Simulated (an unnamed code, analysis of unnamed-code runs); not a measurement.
# KSbO3 (R-3): a line between two O sites for an added hole, part 2 of 3

Question: does an added hole stay on the O atom where it is started in KSbO3 (R-3), and if so, how high is the barrier for a hop to another O site nearby? Model: a cell of 80 host atoms.

unnamed code; plane-wave PAW DFT, PBEsol+U; relaxation of all atoms of a supercell at fixed charge in a uniform background; PAW set soft_1.

So far. Step 2 (The cell without the carrier): The largest displacement from an ideal site is 0.058 Å.

### 3. The hole on the first site

The nearest neighbour or neighbours of the site start displaced and the site's starting moment is changed by the carrier's spin, since a carrier doesn't trap itself in the undistorted lattice.

A.relax/input.yaml

```yaml
crystal:
  lattice:
    - [5.41487462, 3.12627935, 12.15210168]
    - [-5.41487462, 3.12627935, 12.15210168]
    - [0.0, -6.2525586, 12.15210171]
  atoms:
    - { symbol: K, position: [0.320071, 0.320229, 0.319326] }
    - { symbol: K, position: [0.180277, 0.180428, 0.179574] }
    - { symbol: Sb, position: [0.082197, 0.082282, 0.081471] }
    - { symbol: Sb, position: [0.413417, 0.405886, 0.427926] }
    - { symbol: O, position: [0.222698, 0.020077, 0.417325] }
    - { symbol: O, position: [0.277653, 0.480596, 0.081594] }
    - { symbol: O, position: [0.019939, 0.418155, 0.222014] }
    - { symbol: O, position: [0.480426, 0.082468, 0.276948] }
    - { symbol: O, position: [0.41802, 0.222841, 0.019232] }
    - { symbol: O, position: [0.08233, 0.277781, 0.479741] }
    - { symbol: K, position: [0.320129, 0.320132, 0.819352] }
    - { symbol: K, position: [0.180331, 0.180369, 0.679576] }
    - { symbol: Sb, position: [0.082192, 0.082288, 0.581477] }
    - { symbol: Sb, position: [0.418159, 0.418331, 0.917469] }
    - { symbol: O, position: [0.222719, 0.019985, 0.917362] }
    - { symbol: O, position: [0.277686, 0.480542, 0.581604] }
    - { symbol: O, position: [0.019943, 0.41815, 0.721978] }
    - { symbol: O, position: [0.480428, 0.082409, 0.776967] }
    - { symbol: O, position: [0.418076, 0.222781, 0.519231] }
    - { symbol: O, position: [0.082357, 0.277768, 0.979697] }
    - { symbol: K, position: [0.320068, 0.820204, 0.319363] }
    - { symbol: K, position: [0.180258, 0.680443, 0.179591] }
    - { symbol: Sb, position: [0.082156, 0.582315, 0.081487] }
    - { symbol: Sb, position: [0.41819, 0.918325, 0.417463] }
    - { symbol: O, position: [0.222738, 0.520018, 0.417328] }
    - { symbol: O, position: [0.277677, 0.980555, 0.081602] }
    - { symbol: O, position: [0.019944, 0.918154, 0.222004] }
    - { symbol: O, position: [0.480497, 0.582392, 0.276963], spin: 1.0 }
    - { symbol: O, position: [0.418069, 0.722765, 0.019257] }
    - { symbol: O, position: [0.082353, 0.777776, 0.4797] }
    - { symbol: K, position: [0.32009, 0.82017, 0.81938] }
    - { symbol: K, position: [0.180341, 0.680356, 0.679572] }
    - { symbol: Sb, position: [0.082205, 0.582284, 0.581451] }
    - { symbol: Sb, position: [0.418205, 0.91826, 0.917493] }
    - { symbol: O, position: [0.222666, 0.520068, 0.917353] }
    - { symbol: O, position: [0.27768, 0.980545, 0.581612] }
    - { symbol: O, position: [0.019942, 0.918147, 0.722004] }
    - { symbol: O, position: [0.480419, 0.582463, 0.776933] }
    - { symbol: O, position: [0.418052, 0.722838, 0.519187] }
    - { symbol: O, position: [0.082295, 0.777808, 0.979736] }
    - { symbol: K, position: [0.820034, 0.320253, 0.319365] }
    - { symbol: K, position: [0.680291, 0.180416, 0.179586] }
    - { symbol: Sb, position: [0.582165, 0.082333, 0.08146] }
    - { symbol: Sb, position: [0.918195, 0.418295, 0.417497] }
    - { symbol: O, position: [0.722723, 0.020026, 0.417345] }
    - { symbol: O, position: [0.777714, 0.480541, 0.081584] }
    - { symbol: O, position: [0.519977, 0.418117, 0.222013] }
    - { symbol: O, position: [0.980446, 0.082441, 0.276958] }
    - { symbol: O, position: [0.918068, 0.222792, 0.019229] }
    - { symbol: O, position: [0.582332, 0.277742, 0.479771] }
    - { symbol: K, position: [0.820112, 0.320159, 0.819364] }
    - { symbol: K, position: [0.680324, 0.18042, 0.679528] }
    - { symbol: Sb, position: [0.582196, 0.082253, 0.581491] }
    - { symbol: Sb, position: [0.918218, 0.418287, 0.917459] }
    - { symbol: O, position: [0.722689, 0.020073, 0.917326] }
    - { symbol: O, position: [0.777659, 0.480555, 0.581619] }
    - { symbol: O, position: [0.51989, 0.418188, 0.721987] }
    - { symbol: O, position: [0.980439, 0.082444, 0.776949] }
    - { symbol: O, position: [0.918048, 0.222812, 0.519249] }
    - { symbol: O, position: [0.582301, 0.277823, 0.979706] }
    - { symbol: K, position: [0.820084, 0.820236, 0.319359] }
    - { symbol: K, position: [0.680231, 0.680448, 0.179629] }
    - { symbol: Sb, position: [0.589667, 0.58214, 0.06691] }
    - { symbol: Sb, position: [0.918205, 0.918301, 0.417487] }
    - { symbol: O, position: [0.722708, 0.520022, 0.417351] }
    - { symbol: O, position: [0.777653, 0.980611, 0.081585] }
    - { symbol: O, position: [0.51993, 0.918194, 0.221977] }
    - { symbol: O, position: [0.980427, 0.582447, 0.276971] }
    - { symbol: O, position: [0.918009, 0.722833, 0.019262] }
    - { symbol: O, position: [0.582335, 0.777789, 0.479697] }
    - { symbol: K, position: [0.820107, 0.820141, 0.819416] }
    - { symbol: K, position: [0.680348, 0.680351, 0.679592] }
    - { symbol: Sb, position: [0.582173, 0.582308, 0.581456] }
    - { symbol: Sb, position: [0.918173, 0.918322, 0.917478] }
    - { symbol: O, position: [0.722723, 0.520005, 0.917351] }
    - { symbol: O, position: [0.777677, 0.980524, 0.581636] }
    - { symbol: O, position: [0.519967, 0.9181, 0.722009] }
    - { symbol: O, position: [0.980474, 0.58242, 0.77693] }
    - { symbol: O, position: [0.918067, 0.72281, 0.519214] }
    - { symbol: O, position: [0.582335, 0.777763, 0.979732] }
total_charge: 1
basis:
  ecutwfc: 420
  xc_grid: 2
hamiltonian:
  xc: pbesol
  hubbard:
    sites: [{ species: O, l: p, u_eff: 6.0 }]
    projectors: ortho-atomic
  pseudopotentials: { kind: paw, paw: { folder: soft_1 }, xc_functional: pbe }
kpoints:
  mp_grid: { grid: [1, 1, 1] }
magnetization:
  spin_polarized: true
  initial_magnetization: 1
  spin_locking: { lock_magnetization: hard }
scf:
  occupations: { method: fermi_dirac, width: 0.01 }
  max_iter: 120
  lower_state_search: "off"
output:
  forces: true
relax:
  f_tol: 0.015
  max_steps: 70
  escape_saddle: false
checkpoint:
  write: "../A.relax.run"
  compress: false
  write_wavefunctions: true
  write_every: 100000
```

Started as:

```console
$ dft run input.yaml --threads 4 --pin off --max-ram 17899MiB --backend cpu --events-out ev --progress --plain --runs-dir out
```

Numbers of over 12 decimals in the logs are rounded to 6 here.

What it wrote:

```text
[...]
Crystal: 80 atoms, lattice volume = 1234.295 Å³
Basis set: ecut = 420 eV, 24083 PW (Γ), exchange–correlation on 192×192×192 points (8 copies of the dense FFT grid, shifted against one another)
Bands: 416, of which v1, the nominal top of the filled ones, is band 336 counted from 1 (335 counted from 0)
Symmetry: 1 space group operations
[...]
k-points: 1
[...]
Starting moments: Σ|m| = 1 μB on 1 of 80 sites
[...]
SCF iter   1: F=—  HF=-153619.623491 eV  |F-HF|=—  |Δ(HF+E_count)|=         —  Δρ=3.65e-2 (↑3.50e-2 ↓3.65e-2)  dr2=1.00e2  dr2_m=2.96e-1  M=1.000 μB ∫|m|=1.291 μB  β_m=0.30  ethr=3.10e-3  ⟨swp⟩=6.0  Hψ=3402  notcnv=0  defer=91
[...]
spin=Collinear: Resta preconditioning applied to the charge; magnetization (m = ρ↑ − ρ↓) channel mixes plain (no charge-response kernel on spin).
SCF iter   2: F=—  HF=-153620.010738 eV  |F-HF|=—  |Δ(HF+E_count)|=   3.87e-1  Δρ=2.50e-2 (↑2.39e-2 ↓2.50e-2)  dr2=4.69e1  dr2_m=1.97e-1  M=1.000 μB ∫|m|=1.191 μB  β_m=0.61  ethr=3.10e-3  ⟨swp⟩=3.0  Hψ=1364  notcnv=0  defer=144
[...]
SCF iter  20: F=-153621.916938 eV  HF=-153621.916937 eV  |F-HF|=1.10e-6  |Δ(HF+E_count)|=   4.07e-5  Δρ=8.59e-6 (↑1.33e-6 ↓8.59e-6)  dr2=4.36e-7  dr2_m=2.06e-7  M=1.000 μB ∫|m|=1.088 μB  ethr=9.40e-11  ⟨swp⟩=1.0  Hψ=3388  notcnv=0
SCF 1 converged in 20 iterations: F = -153621.916938 eV  dr2 = 4.36e-7
[...]
relax step   1: F+E_penalty+E_count = -153621.91693807 eV  Δ(F+E_penalty+E_count) = +0.000e0 eV  max|allowed force component| = 1.590e0 eV/Å  Δτ_max = 0.0000 Å  (20 SCF iters, dr2 threshold 5.63e-6 eV, accepted)
[...]
relax step   2: F+E_penalty+E_count = -153622.44012934 eV  Δ(F+E_penalty+E_count) = -5.232e-1 eV  max|allowed force component| = 7.054e-1 eV/Å  Δτ_max = 0.1958 Å  (7 SCF iters, dr2 threshold 1.00e-4 eV, accepted)
relax step   3: F+E_penalty+E_count = -153622.56356316 eV  Δ(F+E_penalty+E_count) = -1.234e-1 eV  max|allowed force component| = 1.929e-1 eV/Å  Δτ_max = 0.0506 Å  (6 SCF iters, dr2 threshold 3.11e-5 eV, accepted)
relax step   4: F+E_penalty+E_count = -153622.58339617 eV  Δ(F+E_penalty+E_count) = -1.983e-2 eV  max|allowed force component| = 8.809e-2 eV/Å  Δτ_max = 0.0331 Å  (8 SCF iters, dr2 threshold 2.78e-6 eV, accepted)
relax step   5: F+E_penalty+E_count = -153622.58721105 eV  Δ(F+E_penalty+E_count) = -3.815e-3 eV  max|allowed force component| = 3.835e-2 eV/Å  Δτ_max = 0.0129 Å  (8 SCF iters, dr2 threshold 5.80e-7 eV, accepted)
relax step   6: F+E_penalty+E_count = -153622.58858879 eV  Δ(F+E_penalty+E_count) = -1.378e-3 eV  max|allowed force component| = 2.945e-2 eV/Å  Δτ_max = 0.0091 Å  (11 SCF iters, dr2 threshold 2.79e-7 eV, accepted)
SCF iter   1: F=—  HF=-153622.587537 eV  |F-HF|=—  |Δ(HF+E_count)|=         —  Δρ=3.24e-4 (↑1.83e-4 ↓3.24e-4)  dr2=1.01e-3  dr2_m=2.36e-4  M=1.000 μB ∫|m|=1.086 μB  β_m=0.30  ethr=1.49e-6  ⟨swp⟩=5.0  Hψ=1855  notcnv=0  defer=150
[...]
SCF iter  13: F=-153622.589005 eV  HF=-153622.589005 eV  |F-HF|=5.06e-9  |Δ(HF+E_count)|=   1.33e-7  Δρ=1.19e-6 (↑5.55e-7 ↓1.19e-6)  dr2=1.72e-8  dr2_m=3.60e-9  M=1.000 μB ∫|m|=1.086 μB  ethr=4.68e-12  ⟨swp⟩=2.0  Hψ=2644  notcnv=0
SCF 7 converged in 13 iterations: F = -153622.589005 eV  dr2 = 1.72e-8
relax step   7: F+E_penalty+E_count = -153622.58900544 eV  Δ(F+E_penalty+E_count) = -4.166e-4 eV  max|allowed force component| = 1.226e-2 eV/Å  Δτ_max = 0.0056 Å  (13 SCF iters, accepted)
NSCF: frozen V_eff on 1 k-points
[...]
SCF converged after 13 iterations
Stability checked in part: among states of this total moment the steps that led to this state did not find it unstable. No probe was made; neither looks for a lower state of another moment (fixed_total_moment; see scf.lower_state_search)
Magnetization: 1.0000 μB (336.0000 up, 335.0000 down)
Absolute magnetization: 1.0876 μB (∫|ρ↑−ρ↓|, with the PAW one-centre terms)
[...]
Per-site moments (μB) at R_I (Å): [(-6.385784328078171e-6, 1.052067), (-2.230817523761758e-6, 1.055104), (-1.2604485032947539e-5, 0.813156), [... 77 left out ...]
Free energy (F): -153622.589005 eV
[...]
Internal energy: -153622.589005 eV  (E = F + TS)
E sigma→0 (E₀):  -153622.589005 eV
Fermi energy:    5.552269 (↑ 5.775336, ↓ 5.548819) eV
[...]
--- Forces (eV/Å), atoms counted from 1 ---
  atom   1  K      0.00020667     0.00066702     0.00153313
  atom   2  K      0.00075351     0.00002043    -0.00105579
  [... 1 atom left out ...]
  atom   4  Sb    -0.00395389    -0.00135877     0.00772063
  [... 14 atoms left out ...]
  atom  19  O     -0.00399236     0.00013416    -0.00468709
  [... 5 atoms left out ...]
  atom  25  O     -0.00284325     0.00356334    -0.00157082
  [... 2 atoms left out ...]
  atom  28  O      0.00174430    -0.01148850    -0.00525062
  atom  29  O     -0.00026294     0.00149967    -0.00551891
  [... 16 atoms left out ...]
  atom  46  O      0.00093105     0.00123275     0.00201492
  atom  47  O      0.00030972     0.00571524    -0.00389502
  [... 2 atoms left out ...]
  atom  50  O      0.00114622    -0.00109837     0.00147925
  [... 12 atoms left out ...]
  atom  63  Sb     0.00565139     0.00645331    -0.01023938
  [... 16 atoms left out ...]
  atom  80  O     -0.00468765    -0.00383952     0.00067262
  max |Σ_I F_I| component: 1.27e-4 eV/Å
--- Band table (eV) ---
[...]
Occupation matrices written to <dir>
--- Relaxed structure (7 steps of the walk, 7 accepted, 0 SCFs on fresh bases) ---
  F+E_penalty+E_count = -153622.58900544 eV   max|allowed force component| = 1.226e-2 eV/Å
  atoms:
    - { symbol: K, position: [0.314890, 0.318945, 0.319382] }
    - { symbol: K, position: [0.179949, 0.188107, 0.175975] }
    [... 1 atom left out ...]
    - { symbol: Sb, position: [0.412312, 0.406241, 0.429656] }
    [... 14 atoms left out ...]
    - { symbol: O, position: [0.419767, 0.213642, 0.522030] }
    [... 5 atoms left out ...]
    - { symbol: O, position: [0.223847, 0.518880, 0.417272] }
    [... 2 atoms left out ...]
    - { symbol: O, position: [0.478030, 0.589305, 0.287485] }
    - { symbol: O, position: [0.417522, 0.720399, 0.021899] }
    [... 16 atoms left out ...]
    - { symbol: O, position: [0.774023, 0.478779, 0.083036] }
    - { symbol: O, position: [0.519104, 0.425935, 0.226088] }
    [... 2 atoms left out ...]
    - { symbol: O, position: [0.580975, 0.277148, 0.478491] }
    [... 12 atoms left out ...]
    - { symbol: Sb, position: [0.589317, 0.582922, 0.067513] }
    [... 16 atoms left out ...]
    - { symbol: O, position: [0.584428, 0.774666, 0.978534] }
```

Elapsed: 4.1 min, on 4 threads of Intel Xeon Platinum 8259CL at 2.50GHz (Skylake/Cascade Lake), shared host; peak memory 3.3 GiB; 16 min of CPU time.

Relaxation path:

```csv
step,energy less that of the first step (eV),largest force component (eV/Å)
1,0.0000,1.5901
2,-0.5232,0.7054
3,-0.6466,0.1929
4,-0.6665,0.0881
5,-0.6703,0.0383
6,-0.6717,0.0295
7,-0.6721,0.0123
```

The atoms that moved most (Å):

```csv
atom,dx,dy,dz,length
K21,-0.173,-0.008,0.149,0.228
O28,-0.051,-0.052,0.182,0.196
O47,-0.047,-0.004,0.134,0.142
O19,0.059,-0.041,-0.057,0.091
K72,0.011,0.046,-0.078,0.091
K62,-0.023,0.043,0.075,0.089
O75,0.054,0.032,-0.059,0.086
K1,-0.021,-0.021,-0.078,0.083
```

The moves above count from the input, in which the site's nearest neighbours were already displaced; the distances below compare with the cell without the carrier.

Distances from O28 without and with the hole:

```csv
atom,without (Å),with (Å)
Sb4,1.98,2.20
Sb63,1.99,2.29
O47,2.45,2.49
K21,2.60,2.69
```

The largest changes of the moments are 0.86 μB on O28, 0.01 μB on O50 and -0.01 μB on O47. The largest part sits on the chosen site.

### 4. The hole on the second site

The same start is made on the second site, to get the end of the hop.

B.relax/input.yaml

```yaml
crystal:
  lattice:
    - [5.41487462, 3.12627935, 12.15210168]
    - [-5.41487462, 3.12627935, 12.15210168]
    - [0.0, -6.2525586, 12.15210171]
  atoms:
    - { symbol: K, position: [0.320071, 0.320229, 0.319326] }
    - { symbol: K, position: [0.180277, 0.180428, 0.179574] }
[... 1 atom line left out ...]
    - { symbol: Sb, position: [0.410802, 0.418415, 0.432083] }
[... 20 atom lines left out ...]
    - { symbol: O, position: [0.222738, 0.520018, 0.417328] }
[... 2 atom lines left out ...]
    - { symbol: O, position: [0.480497, 0.582392, 0.276963] }
[... 17 atom lines left out ...]
    - { symbol: O, position: [0.777714, 0.480541, 0.081584] }
    - { symbol: O, position: [0.519977, 0.418117, 0.222013], spin: 1.0 }
[... 15 atom lines left out ...]
    - { symbol: Sb, position: [0.587025, 0.594641, 0.07104] }
[... 16 atom lines left out ...]
    - { symbol: O, position: [0.582335, 0.777763, 0.979732] }
total_charge: 1
basis:
  ecutwfc: 420
  xc_grid: 2
hamiltonian:
  xc: pbesol
  hubbard:
    sites: [{ species: O, l: p, u_eff: 6.0 }]
    projectors: ortho-atomic
  pseudopotentials: { kind: paw, paw: { folder: soft_1 }, xc_functional: pbe }
kpoints:
  mp_grid: { grid: [1, 1, 1] }
magnetization:
  spin_polarized: true
  initial_magnetization: 1
  spin_locking: { lock_magnetization: hard }
scf:
  occupations: { method: fermi_dirac, width: 0.01 }
  max_iter: 120
  lower_state_search: "off"
output:
  forces: true
relax:
  f_tol: 0.015
  max_steps: 70
  escape_saddle: false
checkpoint:
  write: "../B.relax.run"
  compress: false
  write_wavefunctions: true
  write_every: 100000
```

What it wrote:

```text
[...]
Crystal: 80 atoms, lattice volume = 1234.295 Å³
Basis set: ecut = 420 eV, 24083 PW (Γ), exchange–correlation on 192×192×192 points (8 copies of the dense FFT grid, shifted against one another)
Bands: 416, of which v1, the nominal top of the filled ones, is band 336 counted from 1 (335 counted from 0)
Symmetry: 1 space group operations
[...]
k-points: 1
[...]
Starting moments: Σ|m| = 1 μB on 1 of 80 sites
[...]
SCF iter   1: F=—  HF=-153619.622599 eV  |F-HF|=—  |Δ(HF+E_count)|=         —  Δρ=3.65e-2 (↑3.50e-2 ↓3.65e-2)  dr2=1.00e2  dr2_m=2.96e-1  M=1.000 μB ∫|m|=1.291 μB  β_m=0.30  ethr=3.10e-3  ⟨swp⟩=6.0  Hψ=3401  notcnv=0  defer=90
[...]
F+E_penalty+E_count = -153622.58900557 eV   max|allowed force component| = 1.195e-2 eV/Å
  atoms:
    - { symbol: K, position: [0.317973, 0.313646, 0.321856] }
    - { symbol: K, position: [0.181198, 0.179122, 0.182410] }
    [... 1 atom left out ...]
    - { symbol: Sb, position: [0.411067, 0.417670, 0.431437] }
    [... 14 atoms left out ...]
    - { symbol: O, position: [0.415957, 0.225926, 0.520414] }
    [... 5 atoms left out ...]
    - { symbol: O, position: [0.226361, 0.521815, 0.415913] }
    [... 2 atoms left out ...]
    - { symbol: O, position: [0.481281, 0.574656, 0.272862] }
    - { symbol: O, position: [0.419410, 0.723443, 0.020460] }
    [... 16 atoms left out ...]
    - { symbol: O, position: [0.776537, 0.481711, 0.081678] }
    - { symbol: O, position: [0.522354, 0.411288, 0.211465] }
    [... 2 atoms left out ...]
    - { symbol: O, position: [0.582861, 0.280194, 0.477053] }
    [... 12 atoms left out ...]
    - { symbol: Sb, position: [0.588073, 0.594349, 0.069295] }
    [... 16 atoms left out ...]
    - { symbol: O, position: [0.580618, 0.786949, 0.976919] }
[key lines of the parts left out:]
SCF converged after 13 iterations
Magnetization: 1.0000 μB (336.0000 up, 335.0000 down)
Free energy (F): -153622.589006 eV
Fermi energy:    5.552234 (↑ 5.775337, ↓ 5.548784) eV
```

The job ended after 5.1 min (4 threads; peak memory 3.3 GiB; 19 min of CPU time).

Distances from O47 without and with the hole:

```csv
atom,without (Å),with (Å)
Sb63,1.98,2.20
Sb4,1.99,2.29
O28,2.45,2.49
K42,2.60,2.69
```

The largest changes of the moments are 0.86 μB on O47, 0.01 μB on O29 and -0.01 μB on O28. The largest part sits on the chosen site.

[end of part 2 of 3]

[Logs are printed without paths, hosts, clocks, repeated set-up lines and the standing remarks that a program may print on its own settings, such as how far it seeks lower states.]

[Hosts, paths, dates, database ids (printed as entryN), source tags and the programs' standing remarks are cut or masked in the printed files.]
